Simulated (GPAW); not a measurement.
# Se K ELNES/XANES of Cu2Se (Fm-3m) from DFT, part 3 of 3

Aim: the near-edge shape at the Se K edge of Cu2Se (Fm-3m), and what the core hole does to it.

GPAW 26.7.0; X-ray absorption from dipole matrix elements to empty bands, plane-wave PAW LDA.

So far. Step 3 (Spectrum without a core hole, Se atom 1): Main maxima below 30 eV (height): 5.0 eV (1.82), 13.8 eV (0.99) and 24.8 eV (0.85). A K edge sees empty p states on the absorber. Step 5 (Spectrum with XCH, Se atom 1): Main maxima below 30 eV (height): 4.2 eV (1.95), 13.2 eV (0.98) and 23.8 eV (0.84). 

**8. Spectrum with XCH, Se atom 1**

This attempt departs from the first core-hole run: charge keyword to -2.

xas.py reads:

```python
import numpy as np
from ase import Atoms
from ase.parallel import parprint, paropen
from gpaw import GPAW, PW, FermiDirac, Mixer, MixerDif, setup_paths
from gpaw.test import gen
setup_paths.insert(0, '.')
gen('Se', name='fch1s', xcname='LDA', corehole=(1, 0, 1), write_xml=True)
from gpaw.mpi import world
world.barrier()

atoms = Atoms('Se4Cu8',
    cell=[[0, -5.802018, 0],
     [-5.802018, 0, 0],
     [0, 0, -5.802018]],
    scaled_positions=[[0, 0, 0],
     [0.5, 0, 0.5],
     [0, 0.5, 0.5],
     [0.5, 0.5, 0],
     [0.75, 0.75, 0.75],
     [0.25, 0.75, 0.25],
     [0.75, 0.25, 0.25],
     [0.25, 0.25, 0.75],
     [0.25, 0.25, 0.25],
     [0.75, 0.25, 0.75],
     [0.25, 0.75, 0.75],
     [0.75, 0.75, 0.25]],
    pbc=True)
atoms.calc = calc = GPAW(legacy_gpaw=True, mode=PW(430, force_complex_dtype=True), xc='LDA', setups={0: 'fch1s'},
    kpts={'size': (4, 4, 4), 'gamma': True}, occupations=FermiDirac(0.1),
    charge=-2, mixer=Mixer(0.1, 5, 50), maxiter=150,
    convergence={'density': 0.0001, 'eigenstates': 1e-6}, txt='scf.txt')
energy = atoms.get_potential_energy() + calc.get_reference_energy()
ef = calc.get_fermi_level()
out = dict(energy=energy, fermi=ef, forces=atoms.get_forces().tolist())
parprint(f'all-electron energy {energy:.4f} eV, Fermi level {ef:.4f} eV')
ev = np.array([[calc.get_eigenvalues(k, s) for k in range(len(calc.get_ibz_k_points()))] for s in range(calc.get_number_of_spins())])
out['homo'], out['lumo'], out['counts'] = ev[ev < ef].max(), ev[ev > ef].min(), sorted(set((ev < ef).sum((0, 2)).tolist()))
out['filled'] = (ev[:, 0] < ef).sum(1).tolist()

from ase.units import Ha
from gpaw.xas import dipole_matrix_elements
nb = int(calc.get_number_of_electrons() / 2) + 119
top, nb = nb, nb + 8 + nb // 12
nscf = calc.fixed_density(kpts={'size': (3, 3, 3), 'gamma': True}, nbands=nb,
    convergence={'bands': top, 'eigenstates': 5e-3}, maxiter=60, txt='nscf.txt')
cell = atoms.cell.array
ops = [cell.T @ U.T @ np.linalg.inv(cell.T) for U in nscf.wfs.kd.symmetry.op_scc]
E = np.arange(-6, 34, 0.1)
fwhm = np.interp(E, [4, 25], [2.33, 3.5])
Y, X, zero, highest = 0, 0, 1e9, 1e9
for spin in range(nscf.get_number_of_spins()):
    wfs = nscf.wfs
    mine = wfs.bd.get_slice()  # this rank's bands
    A = dipole_matrix_elements(wfs.setups[0])
    eps = np.zeros((wfs.kd.nibzkpts, nb))
    d = np.zeros((3, A.shape[1], wfs.kd.nibzkpts, nb), complex)
    for kpt in wfs.kpt_u:
        if kpt.s == spin and 0 in kpt.P_ani:
            eps[kpt.k, mine] = kpt.eps_n * Ha
            d[:, :, kpt.k, mine] = (kpt.weight * wfs.nspins / 2) ** 0.5 * np.inner(A, kpt.P_ani[0])
    world.sum(eps)
    world.sum(d)
    T = np.einsum('amkn,bmkn->abkn', d, d.conj()).real
    T = sum(np.einsum('ai,ijkn,bj->abkn', R, T, R) for R in ops) / len(ops)
    empty = eps > ef
    zero, highest = min(zero, eps[empty].min()), min(highest, eps[:, top - 1].min())
    lines = [(eps, T, empty)] if spin == 0 else lines + [(eps, T, empty)]
for eps, T, empty in lines:
    f = np.einsum('aakn->akn', T).reshape(3, -1)
    x = eps.ravel() - zero
    w = np.interp(x, E, fwhm) / 2.35482
    g = np.exp(-0.5 * ((E[:, None] - x) / w) ** 2) / (w * (2 * np.pi) ** 0.5)
    Y = Y + (f * empty.ravel()) @ g.T
    X = X + (f * ~empty.ravel()) @ g.T
out.update(E=E.round(2).tolist(), xas=Y.tolist(), xes=X.tolist(), zero=zero, valid=highest - zero, nk=len(eps), nb=nb)
for i in range(0, len(E), 10):
    parprint(f'{E[i]:7.2f}', *(f'{v:10.3e}' for v in Y[:, i]))
import json
with paropen('out.json', 'w') as f:
    json.dump(out, f)
```

Command:

```
$ OMP_NUM_THREADS=1 mpirun -n 4 gpaw python xas.py
```

Numbers of over 12 decimals in the logs are rounded to 6 here.

What it wrote:

```text
Input parameters:
  charge: -2
  convergence: {density: 0.0001,
                eigenstates: 1e-06}
  kpts: {gamma: True,
         size: (4, 4, 4)}
  maxiter: 150
  mixer: {backend: pulay,
          beta: 0.1,
          method: separate,
          nmaxold: 5,
          weight: 50}
  mode: {ecut: 430.0,
         force_complex_dtype: True,
         name: pw}
  occupations: {fixmagmom: False,
[...]
*p    :     0.350513
*d    :     0.000000
--------------------------------

Diagonalizing with gridspacing h=0.050

state   all-electron     PAW
-------------------------------
4s:      -1.105925    -1.106630
4p:      -0.649487    -0.650084
*d:                   -0.134651
*f:                   -0.017877
-------------------------------
all-electron energy -611050.1265 eV, Fermi level 8.0158 eV
[...]
32.00  7.824e-08  7.824e-08  7.824e-08
  33.00  6.898e-08  6.898e-08  6.898e-08
[key lines of the parts left out:]
Converged after 14 iterations.
Dipole moment: (0.000000, -0.000000, 0.000000) |e|*Ang
Free energy:    -53.885451
Fermi level: 8.01585
```

Run time: 23 s. Hardware: 4 MPI ranks of Intel Xeon 6975P-C (Granite Rapids), shared host; peak memory 0.32 GiB.

The run finished. A setting was moved off its sound value on purpose, so it serves as a test and not as the result.

The fault put into the input: the charge keyword adds two electrons for one core hole.

This run also has another mesh (3×3×3 against 5×5×5), so the 14 % r.m.s. difference can't be laid on the changed setting alone. The highest intensity below 24 eV goes from 4.2 eV (1.95) to 3.8 eV (2.06).

```
E (eV)  first run  this run
  -2.0       0.02      0.01
  -0.5       0.27      0.21
   1.0       0.81      1.00
   2.5       1.46      1.69
   4.0       1.95      2.04
   5.5       1.68      1.34
   7.0       1.07      0.88
   8.5       0.69      0.68
  10.0       0.57      0.58
  11.5       0.82      0.92
  13.0       0.98      1.05
  14.5       0.89      0.77
  16.0       0.73      0.71
  17.5       0.71      0.78
  19.0       0.73      0.67
  20.5       0.76      0.74
  22.0       0.80      0.95
  23.5       0.84      0.88
  25.0       0.80      0.67
  26.5       0.69      0.58
  28.0       0.72      0.79
  29.5       0.86      1.05
  31.0       0.92      0.95
```

**9. What the core hole does**

Both curves are counted from their own zero, so only the shift of weight within the empty states shows.

```
E (eV)  no hole   XCH
  -2.0     0.01  0.02
  -1.0     0.06  0.13
   0.0     0.24  0.44
   1.0     0.51  0.81
   2.0     0.72  1.22
   3.0     1.06  1.70
   4.0     1.61  1.95
   5.0     1.82  1.83
   6.0     1.76  1.48
   7.0     1.57  1.07
   8.0     1.31  0.79
   9.0     1.00  0.62
  10.0     0.75  0.57
  11.0     0.62  0.72
  12.0     0.73  0.91
  13.0     0.93  0.98
  14.0     0.99  0.94
  15.0     0.94  0.83
  16.0     0.89  0.73
  17.0     0.80  0.71
  18.0     0.70  0.72
  19.0     0.68  0.73
  20.0     0.72  0.75
  21.0     0.74  0.78
  22.0     0.75  0.80
  23.0     0.77  0.83
  24.0     0.83  0.84
  25.0     0.85  0.80
  26.0     0.78  0.72
  27.0     0.66  0.68
  28.0     0.62  0.72
  29.0     0.69  0.81
  30.0     0.79  0.89
  31.0     0.83  0.92
```

With each curve scaled to its own mean, the area from −2 to 6 eV with the hole is 8.9 against 6.9, and the centre of weight from −1 to 20 eV moves by -0.6 eV: the hole pulls the absorber's empty states down.

**10. Outcome**

| Property | Result |
| --- | --- |
| absorber and edge | Se K, atom 1 of the ground-state input (counted from 1) |
| surroundings | 8 Cu at 2.51 Å (cubic, site symmetry m-3m) |
| highest intensity below 24 eV | 4.2 eV above the zero, height 1.95 |

The Se K edge of atom 1, with 8 Cu at 2.51 Å (cubic, site symmetry m-3m), has its highest intensity of the first 24 eV at 4.2 eV above the zero, 2.0 times the mean level of the first 20 eV (Gaussian full width 2.33 eV up to 4 eV, rising linearly to 3.5 eV at 25 eV). With each curve scaled to its own mean, the area from −2 to 6 eV with the hole is 8.9 against 6.9, and the centre of weight from −1 to 20 eV moves by -0.6 eV: the hole pulls the absorber's empty states down. A cell with holes 4.1 Å apart changes the curve by 19 % r.m.s. (11 % after the best shift). 1 further run of this session is left out of this account as redundant. The script folds with a Gaussian, whereas the core hole's own line is a Lorentzian, so the onset is too steep and the first peak too high. The unit cell's mesh shows no gap over 0.35 eV. That is right for a metallic compound; for a small-gap or correlated insulator it would be the fault of the functional or of the assumed magnetic order, and the hole would be screened too well. The holes are only 5.8 Å apart, so the shape is probably not converged with cell size; no larger cell was run here. The structure is a computed Materials Project entry and may be a hypothetical form.

[Banner, clock and machine lines of the logs are left out without a mark of their own.]

[Logs are printed without paths, hosts, clocks, repeated set-up lines and the standing remarks that a program may print on its own settings, such as how far it seeks lower states.]

[Hosts, paths, dates, database ids (printed as entryN), source tags and the programs' standing remarks are cut or masked in the printed files.]

[Lists of maxima count a maximum above −3 eV only where it reaches 4 % of the highest in the window and stands out from its surroundings by 2 % of it (1.5 % where it reaches 55 %); shoulders and weaker maxima are passed over, and of the rest the first, up to two pre-edge ones and the few strongest are named.]
